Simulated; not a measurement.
Records of electronic-structure calculations.

```
! title: NiTe2 (P-3m1): electron–phonon coupling and resistivity
! method: DFT PBEsol, scalar-relativistic, plane waves, PAW
! program: unnamed code
! settings of one run: cutoff 420 eV, 9×9×6 k-mesh, Methfessel-Paxton occupations, smearing width 0.2 eV, 12×12×8 scattering mesh, 3×3×2 q-mesh
! cost: 7 runs, 15 min in all on 8 threads of Arm Neoverse V1, shared host (the runs of this entry)
! notes: This run has no spin polarisation, although Ni can carry a moment. The program’s warnings: phonon interpolation lacks quadrupole term. The resistivity is not converged: the component that moves most changes by 32 % between the two finest meshes at 300 K. In the run quoted no mode is imaginary at the wavevectors of the 3×3×2 mesh; wavevectors off that mesh are interpolated. Only scattering by harmonic phonons counts; impurities, grain boundaries and thermal expansion are left out.
! run: PBEsol, q 3×3×2, k 9×9×6, scattering 12×12×8
! coupling constant λ: 0.446
! log mean phonon energy ħω_log: 11.4 meV
! states at the Fermi level: 0.804 states/eV/spin/cell
! resistivity at 300 K: 17.8, 17.8, 17.5 μΩ cm (xx, yy, zz)
! Drude plasma energy: 5.41, 5.41, 5.51 eV (xx, yy, zz)
! resistivity times mean free path: 12.6, 12.6, 11.4 × 10⁻¹⁶ Ω m² (xx, yy, zz)
! Hall coefficient at 300 K: -3.0, -3.0, -0.36 (field along x, y, z) × 10⁻¹¹ m³/C
! change between its two finest scattering meshes: λ 18 %, resistivity at 300 K 32 %
! time of that run: 8 min
CELL_PARAMETERS angstrom
3.83600 0.00000 0.00000
-1.91800 3.32207 0.00000
0.00000 0.00000 5.13319
ATOMIC_POSITIONS crystal
Ni 0.00000 0.00000 0.00000
Te 0.33333 0.66667 0.25147
Te 0.66667 0.33333 0.74853
```

[Logs are printed without paths, hosts, clocks, repeated set-up lines and the standing remarks that a program may print on its own settings, such as how far it seeks lower states.]

[Hosts, paths, dates, database ids (printed as entryN), source tags and the programs' standing remarks are cut or masked in the printed files.]
